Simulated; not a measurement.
# Charge state 0 of V_F in KPF6 (R-3), part 2 of 2

Wanted: the geometry of V_F at charge 0 in KPF6 (R-3), and the states that it brings. We take a cell of 64 host atoms with 1 F taken out.

Plane-wave PAW DFT, PBEsol; relaxation and single points of a defect supercell.

So far: The starting structure; Geometry, PBEsol.

## (3) Single point

Level of this step: plane-wave PAW DFT, PBEsol; single point of a neutral defect supercell on the structure relaxed with PBEsol.

This run also reports how far each state near the gap is spread, and the spin density at the nuclei.

Input file q0_M1.point/input.yaml:

```yaml
crystal:
  checkpoint: "../q0_M1.relax.run"
  host: checkpoint
basis:
  ecutwfc: 420
  xc_grid: 2
hamiltonian:
  xc: pbesol
kpoints:
  mp_grid: { grid: [1, 1, 1], shift: [0.25, 0.25, 0.25] }
magnetization:
  spin_polarized: true
  initial_magnetization: 1
  spin_locking: { lock_magnetization: hard }
scf:
  occupations: { method: fixed }
  max_iter: 80
output:
  forces: true
  eigenvalues: true
  charged_corrections:
    epsilon: [1.88, 1.88, 1.92]
    static_epsilon: [7.64, 7.64, 5.17]
    defect_position: [0.631754, 0.461405, 0.609064]
  eigenstates: { localisation: true }
  populations: true
  efg: {}
checkpoint:
  read: "../q0_M1.relax.run"
  write: "../q0_M1.point.run"
  compress: false
  write_wavefunctions: false
  write_every: 100000
```

On the command line:

```
$ dft run input.yaml --threads 4 --pin off --max-ram 6594MiB --backend cpu --events-out ev --progress --plain --runs-dir out
```

Numbers of over 12 decimals in the logs are rounded to 6 here.

What it wrote:

```text
[...]
crystal.checkpoint: the structure is that of <dir>, a `relax` run, at its step 8: its result, under pbesol at a charge of 0 e; 63 atoms read, 0 with a starting moment; crystal.structure_sha256 for this input is
[...]
Crystal: 63 atoms, lattice volume = 872.244 Å³
Basis set: ecut = 420 eV, 17013 PW (Γ), exchange–correlation on 144×144×144 points (8 copies of the dense FFT grid, shifted against one another)
Bands: 284, of which v1, the nominal top of the filled ones, is band 221 counted from 1 (220 counted from 0)
Symmetry: 1 space group operations
[...]
k-points: 1
[...]
Stability of the state it starts from, as read at its close in the collinear treatment: not read negative (Ritz values of 1 − χ₀K, real part plus size of imaginary part, from 1.0 to 1.1, by its mixing steps under no symmetry); [...]
Starting moments: Σ|m| = 1 μB on 63 of 63 sites; this step starts from the density that it was given
[...]
SCF iter   1: F=—  HF=-55714.733354 eV  |F-HF|=—  |Δ(HF+E_count)|=         —  Δρ=9.20e-7 (↑9.20e-7 ↓8.99e-7)  dr2=1.97e-8  dr2_m=1.13e-10  M=1.000 μB ∫|m|=1.035 μB  β_m=0.30  ethr=1.41e-11  ⟨swp⟩=3.5  Hψ=1385  notcnv=0
[...]
SCF iter   2: F=-55714.733354 eV  HF=-55714.733354 eV  |F-HF|=6.11e-10  |Δ(HF+E_count)|=   2.66e-9  Δρ=4.07e-7 (↑4.07e-7 ↓3.91e-7)  dr2=5.85e-9  dr2_m=5.57e-11  M=1.000 μB ∫|m|=1.035 μB  ethr=4.46e-12  ⟨swp⟩=3.0  Hψ=1003  notcnv=0
SCF 1 converged in 2 iterations: F = -55714.733354 eV  dr2 = 5.85e-9
[...]
SCF converged after 2 iterations
[...]
Magnetization: 1.0000 μB (221.0000 up, 220.0000 down)
Absolute magnetization: 1.0423 μB (∫|ρ↑−ρ↓|, with the PAW one-centre terms)
[...]
Per-site moments (μB) at R_I (Å): [(0.00050075, 1.163894), (4.363320625671154e-6, 0.669600), (1.3172373568102847e-5, 0.671871), [... 60 left out ...]
Free energy (F): -55714.733354 eV
[...]
Internal energy: -55714.733354 eV  (E = F + TS)
E sigma→0 (E₀):  -55714.733354 eV
Fermi energy:    4.195939 (↑ 4.195939, ↓ 0.353600) eV
[...]
--- Forces (eV/Å), atoms counted from 1 ---
  atom   1  K     -0.00265406     0.00318611     0.00271840
  atom   2  P     -0.00126586     0.00088189     0.00275390
  [... 11 atoms left out ...]
  atom  14  F     -0.00177392    -0.00020282    -0.00086675
  [... 17 atoms left out ...]
  atom  32  F      0.00588806     0.00214603    -0.00358807
  [... 4 atoms left out ...]
  atom  37  F     -0.00372235    -0.00455529    -0.00122254
  [... 3 atoms left out ...]
  atom  41  K     -0.00122034    -0.00151824     0.00578268
  [... 2 atoms left out ...]
  atom  44  F      0.00060085     0.00213365    -0.00075579
  atom  45  F      0.00223704    -0.00096149     0.00196817
  [... 5 atoms left out ...]
  atom  51  F     -0.00262232    -0.00534340    -0.00169376
  [... 4 atoms left out ...]
  atom  56  K      0.00003537    -0.00255987    -0.00296877
  atom  57  P      0.00070888     0.00677984     0.00666641
  [... 4 atoms left out ...]
  atom  62  F      0.00128138    -0.00049420     0.00407217
  [... 1 atom left out ...]
  max |Σ_I F_I| component: 3.10e-5 eV/Å
--- PAW observables at the nuclei: V_zz in 10²¹ V/m², potentials from the cell's mean, atoms counted from 1 ---
  [... 26 lines on atoms farther from the defect left out ...]
  atom  14  F  V_zz =   +16.656331   η = 0.1447   by run symmetry: allowed
            electrostatic potential = -733.726037 V   contact ρ = 3110.874326 e/Å³   contact ρ_s (e/Å³): all electrons +0.801460, valence +1.007826
  [... 34 lines on atoms farther from the defect left out ...]
  atom  32  F  V_zz =   +16.606487   η = 0.1697   by run symmetry: allowed
[...]
atom  37  F  V_zz =   +16.662997   η = 0.1507   by run symmetry: allowed
[...]
atom  41  K  V_zz =    +0.437520   η = 0.4359   by run symmetry: allowed
[...]
atom  44  F  V_zz =   +18.831152   η = 0.0736   by run symmetry: allowed
[...]
atom  45  F  V_zz =   +18.802770   η = 0.0748   by run symmetry: allowed
[...]
atom  51  F  V_zz =   +16.606581   η = 0.1651   by run symmetry: allowed
[...]
atom  56  K  V_zz =    +0.624320   η = 0.3238   by run symmetry: allowed
[...]
atom  57  P  V_zz =    -5.523726   η = 0.0190   by run symmetry: allowed
[...]
atom  62  F  V_zz =   +18.877358   η = 0.0924   by run symmetry: allowed
[...]
--- Band table (eV) ---
[...]
--- Löwdin populations: 63 sites ---
  site symbol       q [e]    m [muB]
     0      K      8.1835     0.0097
     1      P      2.6005     0.0001
  [... 11 atoms left out ...]
    13      F      7.4647     0.0728
  [... 17 atoms left out ...]
    31      F      7.4622     0.0750
  [... 4 atoms left out ...]
    36      F      7.4646     0.0730
  [... 3 atoms left out ...]
    40      K      8.1760     0.0064
  [... 2 atoms left out ...]
    43      F      7.4615     0.0006
    44      F      7.4619     0.0006
  [... 5 atoms left out ...]
    50      F      7.4625     0.0752
  [... 4 atoms left out ...]
    55      K      8.1842     0.0116
    56      P      3.0778     0.6068
  [... 4 atoms left out ...]
    61      F      7.4584     0.0001
  [... 1 atom left out ...]
  spilling = 0.008551 (of n_electrons = 441.000000)
```

It took 24 s on 4 threads of Arm Neoverse V2, shared host; peak memory 2.5 GiB.

States next to the filling edge at the first k-point, on the run's own zero (eigenstates.tsv). The participation number counts the atoms that a state is spread over, of 63; bands count from 0.

```tsv
spin	band	energy (eV)	occupation	participation	largest share on	share
down	214	0.111	1.00	27.6	F31	0.06
down	215	0.149	1.00	21.6	F12	0.09
down	216	0.205	1.00	27.9	F13	0.05
down	217	0.210	1.00	25.7	F59	0.06
down	218	0.271	1.00	13.2	F32	0.13
down	219	0.354	1.00	24.5	F51	0.09
down	220	5.915	0.00	3.8	P57	0.46
down	221	8.329	0.00	57.6	P2	0.03
down	222	8.852	0.00	37.4	P42	0.07
down	223	8.913	0.00	37.4	P49	0.05
down	224	9.124	0.00	23.5	P2	0.13
up	215	0.135	1.00	22.9	F12	0.07
up	216	0.203	1.00	27.5	F13	0.06
up	217	0.209	1.00	28.3	F59	0.05
up	218	0.219	1.00	14.9	F32	0.12
up	219	0.335	1.00	44.6	F13	0.03
up	220	4.196	1.00	3.5	P57	0.48
up	221	8.304	0.00	58.2	P18	0.03
up	222	8.835	0.00	37.9	P42	0.07
up	223	8.907	0.00	37.7	P49	0.05
up	224	9.102	0.00	24.4	P2	0.13
up	225	9.401	0.00	27.2	P18	0.09
```

Under PBEsol at one point at (¼, ¼, ¼), the highest filled state is spin up, spread over 4 of 63 atoms, and the lowest empty one, 1.72 eV above it, is spin down, spread over 4 of 63 atoms.

Löwdin populations of the atoms near the centre, and their excess over far atoms of the same element, which can also hold differences between inequivalent host sites (the log counts sites from 0):

```tsv
atom	distance from the centre (Å)	electrons	excess
P57	1.65	3.078	0.477
F51	2.22	7.463	0.005
F32	2.26	7.462	0.005
F37	2.42	7.465	0.007
F14	2.45	7.465	0.008
F45	2.75	7.462	0.005
F44	2.80	7.462	0.004
K56	2.94	8.184	0.005
```

The largest moments in the atoms' spheres: P57 0.14, F51 0.08, F32 0.08, F37 0.08, F14 0.08, F23 0.00 μB.

Contact couplings A = (2/3) μ0 ge μB gN μN ρs / (2S h), for each element's most abundant magnetic isotope:

```tsv
atom	isotope	distance from the centre (Å)	contact spin density (e/Å³)	A (MHz)
P57	31P	1.65	14.7	3946.1
F32	19F	2.26	0.831	518.2
F51	19F	2.22	0.829	516.7
F14	19F	2.45	0.801	499.7
F37	19F	2.42	0.796	496.4
F23	19F	3.25	0.0479	29.9
F44	19F	2.80	0.0217	13.5
F45	19F	2.75	0.0195	12.2
F30	19F	4.99	0.00771	4.8
F52	19F	5.07	0.00759	4.7
```

## (4) What came out

| Quantity | Value |
| --- | --- |
| charge | 0 |
| total moment | 1.00 μB, locked in the input |
| energy gained in the first finished relaxation of this state as set up | 2.68 eV, from the randomly displaced start |
| largest displacement from the ideal sites | 0.19 Å |
| atoms nearest to the centre | P 1.65, F 2.22, F 2.26, F 2.42, F 2.45, F 2.75, F 2.80 Å |
| highest filled state at the first k-point | spin up, spread over 4 of 63 atoms |
| lowest empty state at the first k-point | 1.72 eV above it, spin down, spread over 4 of 63 atoms |
| largest contact hyperfine coupling | 3946 MHz (31P, P57) |

**Reading.** At charge 0 the cell relaxes by 2.68 eV from its start (a figure that depends in part on that start) in its first finished relaxation; after the last one (PBEsol) atoms stand up to 0.19 Å from the ideal sites; at the first k-point the highest filled state is spread over 4 of 63 atoms and the lowest empty one lies 1.72 eV above it. place-levels (PBEsol) holds charge 0 at 1 μB, and puts (+1/0) at 4.27 eV and (0/−1) at 4.88 eV above the valence top, with a gap of 7.25 eV. The energy fell by 2.684 eV from the randomly displaced start; against the sites as typed, F45 ends farthest off, by 0.19 Å, once the mean shift is taken out. What this leaves open: one k-point off the zone centre stands for the whole zone; PBEsol makes the gap too small and tends to spread out bound carriers.

[Logs are printed without paths, hosts, clocks, repeated set-up lines and the standing remarks that a program may print on its own settings, such as how far it seeks lower states.]

[Hosts, paths, dates, database ids (printed as entryN), source tags and the programs' standing remarks are cut or masked in the printed files.]

[A defect's name tells the site on which it was built; relaxed atoms can leave that site.]

[For some hosts the program warned that the k-mesh of the response run may be too coarse for force constants and the static dielectric constant; such warnings are not shown here.]
